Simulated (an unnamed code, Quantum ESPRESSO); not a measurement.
# PbO2 (model structure) sheet: optical absorption, part 3 of 4

Aim: how much light one layer of PbO2 (model structure) absorbs, and at which energies. The cell was made here by substitution or stacking, whether or not such a phase is known. The cell is first relaxed with the unnamed code.

Quantum ESPRESSO 7.5; DFT, PBE, plane waves with norm-conserving potentials (PseudoDojo), scalar-relativistic, independent-particle optical response without local fields and without the non-local commutator.

So far. Step 3 (Ground state): There is a gap, 1.25 eV on this mesh (points off the mesh can give less), so no carriers' term is needed.

## 4. Ground state with the final occupations

Level of this step: DFT, PBE, plane waves with norm-conserving potentials (PseudoDojo), scalar-relativistic, ground state (Quantum ESPRESSO).

With the gap or the metal settled, the ground state is repeated with the fitting occupations, and the later steps take its density.

Contents of scf.in:

```
&control
  calculation = 'scf'
  prefix = 'x'
  outdir = './tmp'
  pseudo_dir = './'
  verbosity = 'high'
/
&system
  ibrav = 0
  nat = 3
  ntyp = 2
  ecutwfc = 90
  occupations = 'fixed'
/
&electrons
  conv_thr = 1e-09
  electron_maxstep = 100
/
ATOMIC_SPECIES
  Pb 1.0 Pb.upf
  O 1.0 O.upf
CELL_PARAMETERS angstrom
  3.413266694541 -0.000000003030 0.000000000000
  1.706633349895 2.955975665849 0.000000000000
  0.000000000000 0.000000000000 18.030746670000
ATOMIC_POSITIONS crystal
  Pb 0.333333333333 0.333333333333 0.500000000000
  O 0.000000000000 1.000000000000 0.441104743400
  O 0.666666666667 0.666666666667 0.558895256600
K_POINTS automatic
  8 8 1 0 0 0
```

The run is started by

```
$ mpirun -n 4 pw.x -nk 4 -in scf.in
```

What it wrote:

```text
[banner, memory and clock lines left out]

     using ibrav=0 with symmetry is DISCOURAGED, use correct ibrav instead

     G-vector sticks info

     bravais-lattice index     =            0
     lattice parameter (alat)  =       6.4501  a.u.
     unit-cell volume          =    1227.6693 (a.u.)^3
     number of atoms/cell      =            3
     number of atomic types    =            2
     number of electrons       =        26.00
     number of Kohn-Sham states=           13
     kinetic-energy cutoff     =      90.0000  Ry
     charge density cutoff     =     360.0000  Ry
     scf convergence threshold =      1.0E-09
     mixing beta               =       0.7000
     number of iterations used =            8  plain     mixing
     Exchange-correlation= PBE
                           (   1   4   3   4   0   0   0)

     celldm(1)=   6.450139  celldm(2)=   0.000000  celldm(3)=   0.000000
     celldm(4)=   0.000000  celldm(5)=   0.000000  celldm(6)=   0.000000

     crystal axes: (cart. coord. in units of alat)
               a(1) = (   1.000000  -0.000000   0.000000 )
               a(2) = (   0.500000   0.866025   0.000000 )
               a(3) = (   0.000000   0.000000   5.282548 )

     reciprocal axes: (cart. coord. in units 2 pi/alat)
               b(1) = (  1.000000 -0.577350  0.000000 )
               b(2) = (  0.000000  1.154701 -0.000000 )
               b(3) = ( -0.000000  0.000000  0.189303 )

     ./Pb.upf
     Pseudo is Norm-conserving + core correction, Zval = 14.0
     Generated using ONCVPSP code by D. R. Hamann
     Using radial grid of 1678 points,  6 beta functions with:
                l(1) =   0
                l(2) =   0
                l(3) =   1
                l(4) =   1
                l(5) =   2
                l(6) =   2

     ./O.upf
     Pseudo is Norm-conserving + core correction, Zval =  6.0
     Generated using ONCVPSP code by D. R. Hamann
     Using radial grid of  936 points,  5 beta functions with:
                l(1) =   0
                l(2) =   0
                l(3) =   1
                l(4) =   1
                l(5) =   2

     atomic species   valence    mass     pseudopotential
     Pb               14.00     1.00000     Pb( 1.00)
     O                 6.00     1.00000     O ( 1.00)

     12 Sym. Ops., with inversion, found ( 6 have fractional translation)

                                    s                        frac. trans.

     [... symmetry matrices left out ...]
   Cartesian axes

     site n.     atom                  positions (alat units)
         1        Pb     tau(   1) = (   0.5000000   0.2886751   2.6412742  )
         2        O      tau(   2) = (   0.5000000   0.8660254   2.3301572  )
         3        O      tau(   3) = (   1.0000000   0.5773503   2.9523913  )

   Crystallographic axes

     site n.     atom                  positions (cryst. coord.)
         1        Pb     tau(   1) = (  0.3333333  0.3333333  0.5000000  )
         2        O      tau(   2) = ( -0.0000000  1.0000000  0.4411047  )
         3        O      tau(   3) = (  0.6666667  0.6666667  0.5588953  )

     number of k points=    10
                       cart. coord. in units 2pi/alat
        k(    1) = (   0.0000000   0.0000000   0.0000000), wk =   0.0312500
        k(    2) = (   0.0000000   0.1443376   0.0000000), wk =   0.1875000
        k(    3) = (   0.0000000   0.2886751   0.0000000), wk =   0.1875000
        k(    4) = (   0.0000000   0.4330127   0.0000000), wk =   0.1875000
        k(    5) = (  -0.0000000  -0.5773503   0.0000000), wk =   0.0937500
        k(    6) = (   0.1250000   0.2165064   0.0000000), wk =   0.1875000
        k(    7) = (   0.1250000   0.3608439   0.0000000), wk =   0.3750000
        k(    8) = (   0.1250000  -0.6495191   0.0000000), wk =   0.3750000
        k(    9) = (   0.2500000  -0.7216878   0.0000000), wk =   0.1875000
        k(   10) = (   0.2500000  -0.5773503   0.0000000), wk =   0.1875000

                       cryst. coord.
        k(    1) = (   0.0000000   0.0000000   0.0000000), wk =   0.0312500
        k(    2) = (   0.0000000   0.1250000   0.0000000), wk =   0.1875000
        k(    3) = (   0.0000000   0.2500000   0.0000000), wk =   0.1875000
        k(    4) = (   0.0000000   0.3750000   0.0000000), wk =   0.1875000
        k(    5) = (   0.0000000  -0.5000000   0.0000000), wk =   0.0937500
        k(    6) = (   0.1250000   0.2500000   0.0000000), wk =   0.1875000
        k(    7) = (   0.1250000   0.3750000   0.0000000), wk =   0.3750000
        k(    8) = (   0.1250000  -0.5000000   0.0000000), wk =   0.3750000
        k(    9) = (   0.2500000  -0.5000000   0.0000000), wk =   0.1875000
        k(   10) = (   0.2500000  -0.3750000   0.0000000), wk =   0.1875000

     Dense  grid:   141835 G-vectors     FFT dimensions: (  45,  45, 216)

     Initial potential from superposition of free atoms

     starting charge      25.9978, renormalised to      26.0000

     negative rho (up, down):  1.737E-05 0.000E+00
     Starting wfcs are   17 randomized atomic wfcs

     Self-consistent Calculation

     iteration #  1     ecut=    90.00 Ry     beta= 0.70
     Davidson diagonalization with overlap

------------------
     ethr =  1.00E-02,  avg # of iterations =  2.0

     total energy              =    -206.32667220 Ry
     estimated scf accuracy    <       0.79535854 Ry

     iteration #  2     ecut=    90.00 Ry     beta= 0.70
     Davidson diagonalization with overlap

------------------
     ethr =  3.06E-03,  avg # of iterations =  4.7

     total energy              =    -206.55237992 Ry
     estimated scf accuracy    <       1.12831321 Ry

     iteration #  3     ecut=    90.00 Ry     beta= 0.70
     Davidson diagonalization with overlap

------------------
     ethr =  3.06E-03,  avg # of iterations =  2.0

     total energy              =    -206.70012229 Ry
     estimated scf accuracy    <       0.03707486 Ry

     iteration #  4     ecut=    90.00 Ry     beta= 0.70
     Davidson diagonalization with overlap

------------------
     ethr =  1.43E-04,  avg # of iterations =  6.0

     total energy              =    -206.74286964 Ry
     estimated scf accuracy    <       0.07916350 Ry

     iteration #  5     ecut=    90.00 Ry     beta= 0.70
     Davidson diagonalization with overlap

------------------
     ethr =  1.43E-04,  avg # of iterations =  2.0

     negative rho (up, down):  2.368E-07 0.000E+00

     total energy              =    -206.73877481 Ry
     estimated scf accuracy    <       0.02302174 Ry

     iteration #  6     ecut=    90.00 Ry     beta= 0.70
     Davidson diagonalization with overlap

------------------
     ethr =  8.85E-05,  avg # of iterations =  4.1

     total energy              =    -206.74268116 Ry
     estimated scf accuracy    <       0.00075266 Ry

     iteration #  7     ecut=    90.00 Ry     beta= 0.70
     Davidson diagonalization with overlap

------------------
     ethr =  2.89E-06,  avg # of iterations =  2.7

     negative rho (up, down):  4.731E-08 0.000E+00

     total energy              =    -206.74275356 Ry
     estimated scf accuracy    <       0.00012819 Ry

     iteration #  8     ecut=    90.00 Ry     beta= 0.70
     Davidson diagonalization with overlap

------------------
     ethr =  4.93E-07,  avg # of iterations =  5.0

     total energy              =    -206.74279840 Ry
     estimated scf accuracy    <       0.00000344 Ry

     iteration #  9     ecut=    90.00 Ry     beta= 0.70
     Davidson diagonalization with overlap

------------------
     ethr =  1.32E-08,  avg # of iterations =  2.3

     total energy              =    -206.74279790 Ry
     estimated scf accuracy    <       0.00000134 Ry

     iteration # 10     ecut=    90.00 Ry     beta= 0.70
     Davidson diagonalization with overlap

------------------
     ethr =  5.16E-09,  avg # of iterations =  4.9

     total energy              =    -206.74279830 Ry
     estimated scf accuracy    <       0.00000167 Ry

     iteration # 11     ecut=    90.00 Ry     beta= 0.70
     Davidson diagonalization with overlap

------------------
     ethr =  5.16E-09,  avg # of iterations =  4.2

     total energy              =    -206.74279865 Ry
     estimated scf accuracy    <          2.1E-09 Ry

     iteration # 12     ecut=    90.00 Ry     beta= 0.70
     Davidson diagonalization with overlap

------------------
     ethr =  7.95E-12,  avg # of iterations =  5.2

     total energy              =    -206.74279865 Ry
     estimated scf accuracy    <          9.2E-09 Ry

     iteration # 13     ecut=    90.00 Ry     beta= 0.70
     Davidson diagonalization with overlap

------------------
     ethr =  7.95E-12,  avg # of iterations =  2.6

     total energy              =    -206.74279865 Ry
     estimated scf accuracy    <          2.3E-09 Ry

     iteration # 14     ecut=    90.00 Ry     beta= 0.70
     Davidson diagonalization with overlap

------------------
     ethr =  7.95E-12,  avg # of iterations =  3.9

     End of self-consistent calculation

          k = 0.0000 0.0000 0.0000 ( 17719 PWs)   bands (ev):

   -21.9536 -20.1675 -19.5370 -19.5370 -19.2011 -19.2011 -19.1979  -8.8491
    -5.4761  -5.4761  -4.8353  -4.6946  -4.6946

     occupation numbers
     1.0000   1.0000   1.0000   1.0000   1.0000   1.0000   1.0000   1.0000
     1.0000   1.0000   1.0000   1.0000   1.0000

          k = 0.0000 0.1443 0.0000 ( 17695 PWs)   bands (ev):

   -21.8120 -20.6569 -19.4868 -19.3224 -19.2072 -19.1879 -18.8491  -9.1950
    -5.8464  -5.7007  -5.0843  -4.6555  -4.6364

     occupation numbers
     1.0000   1.0000   1.0000   1.0000   1.0000   1.0000   1.0000   1.0000
     1.0000   1.0000   1.0000   1.0000   1.0000

          k = 0.0000 0.2887 0.0000 ( 17683 PWs)   bands (ev):

   -21.5563 -21.0806 -19.3830 -19.3533 -19.2003 -19.1622 -18.0900  -9.9856
    -6.7196  -6.1990  -5.3079  -4.5851  -4.5330

     occupation numbers
     1.0000   1.0000   1.0000   1.0000   1.0000   1.0000   1.0000   1.0000
     1.0000   1.0000   1.0000   1.0000   1.0000

          k = 0.0000 0.4330 0.0000 ( 17709 PWs)   bands (ev):

   -21.7400 -20.7898 -19.4167 -19.3428 -19.1425 -19.1236 -17.5148 -10.7307
    -7.5487  -6.6635  -5.3868  -4.5269  -4.4143

     occupation numbers
     1.0000   1.0000   1.0000   1.0000   1.0000   1.0000   1.0000   1.0000
     1.0000   1.0000   1.0000   1.0000   1.0000

     [... further k points left out ...]

     highest occupied level (ev):    -4.3316

!    total energy              =    -206.74279865 Ry
     estimated scf accuracy    <          3.6E-11 Ry

     The total energy is the sum of the following terms:
     one-electron contribution =    -965.92124729 Ry
     hartree contribution      =     490.67865592 Ry
     xc contribution           =     -56.65230582 Ry
     ewald contribution        =     325.15209853 Ry

     convergence has been achieved in  14 iterations

     XML data file, charge density, pseudopotentials, collected wavefunctions

```

## 5. Bands on the whole mesh, 19×19×1

At the fixed density, many empty bands are solved on the mesh of the response, since the spectrum sums over them.

This step: DFT, PBE, plane waves with norm-conserving potentials (PseudoDojo), scalar-relativistic, bands at fixed density (Quantum ESPRESSO 7.5).

nscf.in, as its differences from scf.in of step 4:

```diff
@@ -1,3 +1,3 @@
 &control
-  calculation = 'scf'
+  calculation = 'nscf'
   prefix = 'x'
@@ -5,3 +5,2 @@
   pseudo_dir = './'
-  verbosity = 'high'
 /
@@ -13,2 +12,5 @@
   occupations = 'fixed'
+  nbnd = 43
+  nosym = .true.
+  noinv = .true.
 /
@@ -17,2 +19,3 @@
   electron_maxstep = 100
+  diago_full_acc = .true.
 /
@@ -30,2 +33,2 @@
 K_POINTS automatic
-  8 8 1 0 0 0
+  19 19 1 0 0 0
```

The run is started by

```
$ mpirun -n 4 pw.x -nk 4 -in nscf.in
```

What it wrote:

```text
[banner, memory and clock lines left out]

     Atomic positions and unit cell read from directory:

     G-vector sticks info

     bravais-lattice index     =            0
     lattice parameter (alat)  =       6.4501  a.u.
     unit-cell volume          =    1227.6693 (a.u.)^3
     number of atoms/cell      =            3
     number of atomic types    =            2
     number of electrons       =        26.00
     number of Kohn-Sham states=           43
     kinetic-energy cutoff     =      90.0000  Ry
     charge density cutoff     =     360.0000  Ry
     Exchange-correlation= PBE
                           (   1   4   3   4   0   0   0)

     celldm(1)=   6.450139  celldm(2)=   0.000000  celldm(3)=   0.000000
     celldm(4)=   0.000000  celldm(5)=   0.000000  celldm(6)=   0.000000

     crystal axes: (cart. coord. in units of alat)
               a(1) = (   1.000000  -0.000000   0.000000 )
               a(2) = (   0.500000   0.866025   0.000000 )
               a(3) = (   0.000000   0.000000   5.282548 )

     reciprocal axes: (cart. coord. in units 2 pi/alat)
               b(1) = (  1.000000 -0.577350  0.000000 )
               b(2) = (  0.000000  1.154701 -0.000000 )
               b(3) = ( -0.000000  0.000000  0.189303 )

     ./Pb.upf
     Pseudo is Norm-conserving + core correction, Zval = 14.0
     Generated using ONCVPSP code by D. R. Hamann
     Using radial grid of 1678 points,  6 beta functions with:
                l(1) =   0
                l(2) =   0
                l(3) =   1
                l(4) =   1
                l(5) =   2
                l(6) =   2

     ./O.upf
     Pseudo is Norm-conserving + core correction, Zval =  6.0
     Generated using ONCVPSP code by D. R. Hamann
     Using radial grid of  936 points,  5 beta functions with:
                l(1) =   0
                l(2) =   0
                l(3) =   1
                l(4) =   1
                l(5) =   2

     atomic species   valence    mass     pseudopotential
     Pb               14.00     1.00000     Pb( 1.00)
     O                 6.00     1.00000     O ( 1.00)

     No symmetry found

   Cartesian axes

     site n.     atom                  positions (alat units)
         1        Pb     tau(   1) = (   0.5000000   0.2886751   2.6412742  )
         2        O      tau(   2) = (   0.5000000   0.8660254   2.3301572  )
         3        O      tau(   3) = (   1.0000000   0.5773503   2.9523913  )

     number of k points=   361

     Number of k-points >= 100: set verbosity='high' to print them.

     Dense  grid:   141835 G-vectors     FFT dimensions: (  40,  40, 216)

     The potential is recalculated from file :

     Starting wfcs are   17 randomized atomic wfcs +   26 random wfcs

     Band Structure Calculation
     Davidson diagonalization with overlap
     c_bands:  1 eigenvalues not converged

     ethr =  3.85E-12,  avg # of iterations = 54.6

     End of band structure calculation

     Number of k-points >= 100: set verbosity='high' to print the bands.

     highest occupied, lowest unoccupied level (ev):    -4.3308   -3.0766

     XML data file, pseudopotentials, collected wavefunctions

[... left out ...]
overlap
     c_bands:  1 eigenvalues not converged

     ethr =  3.85E-12,  avg # of iterations = 54.6

     End of band structure calculation

     Number of k-points >= 100: set verbosity='high' to print the bands.

     highest occupied, lowest unoccupied level (ev):    -4.3308   -3.0766

     XML data file, pseudopotentials, collected wavefunctions

```

(Part 3 of 4 ends here.)

[Machine, clock, banner and «Message from routine» lines are left out of the logs.]

[Logs are printed without paths, hosts, clocks, repeated set-up lines and the standing remarks that a program may print on its own settings, such as how far it seeks lower states.]

[Hosts, paths, dates, database ids (printed as entryN), source tags and the programs' standing remarks are cut or masked in the printed files.]
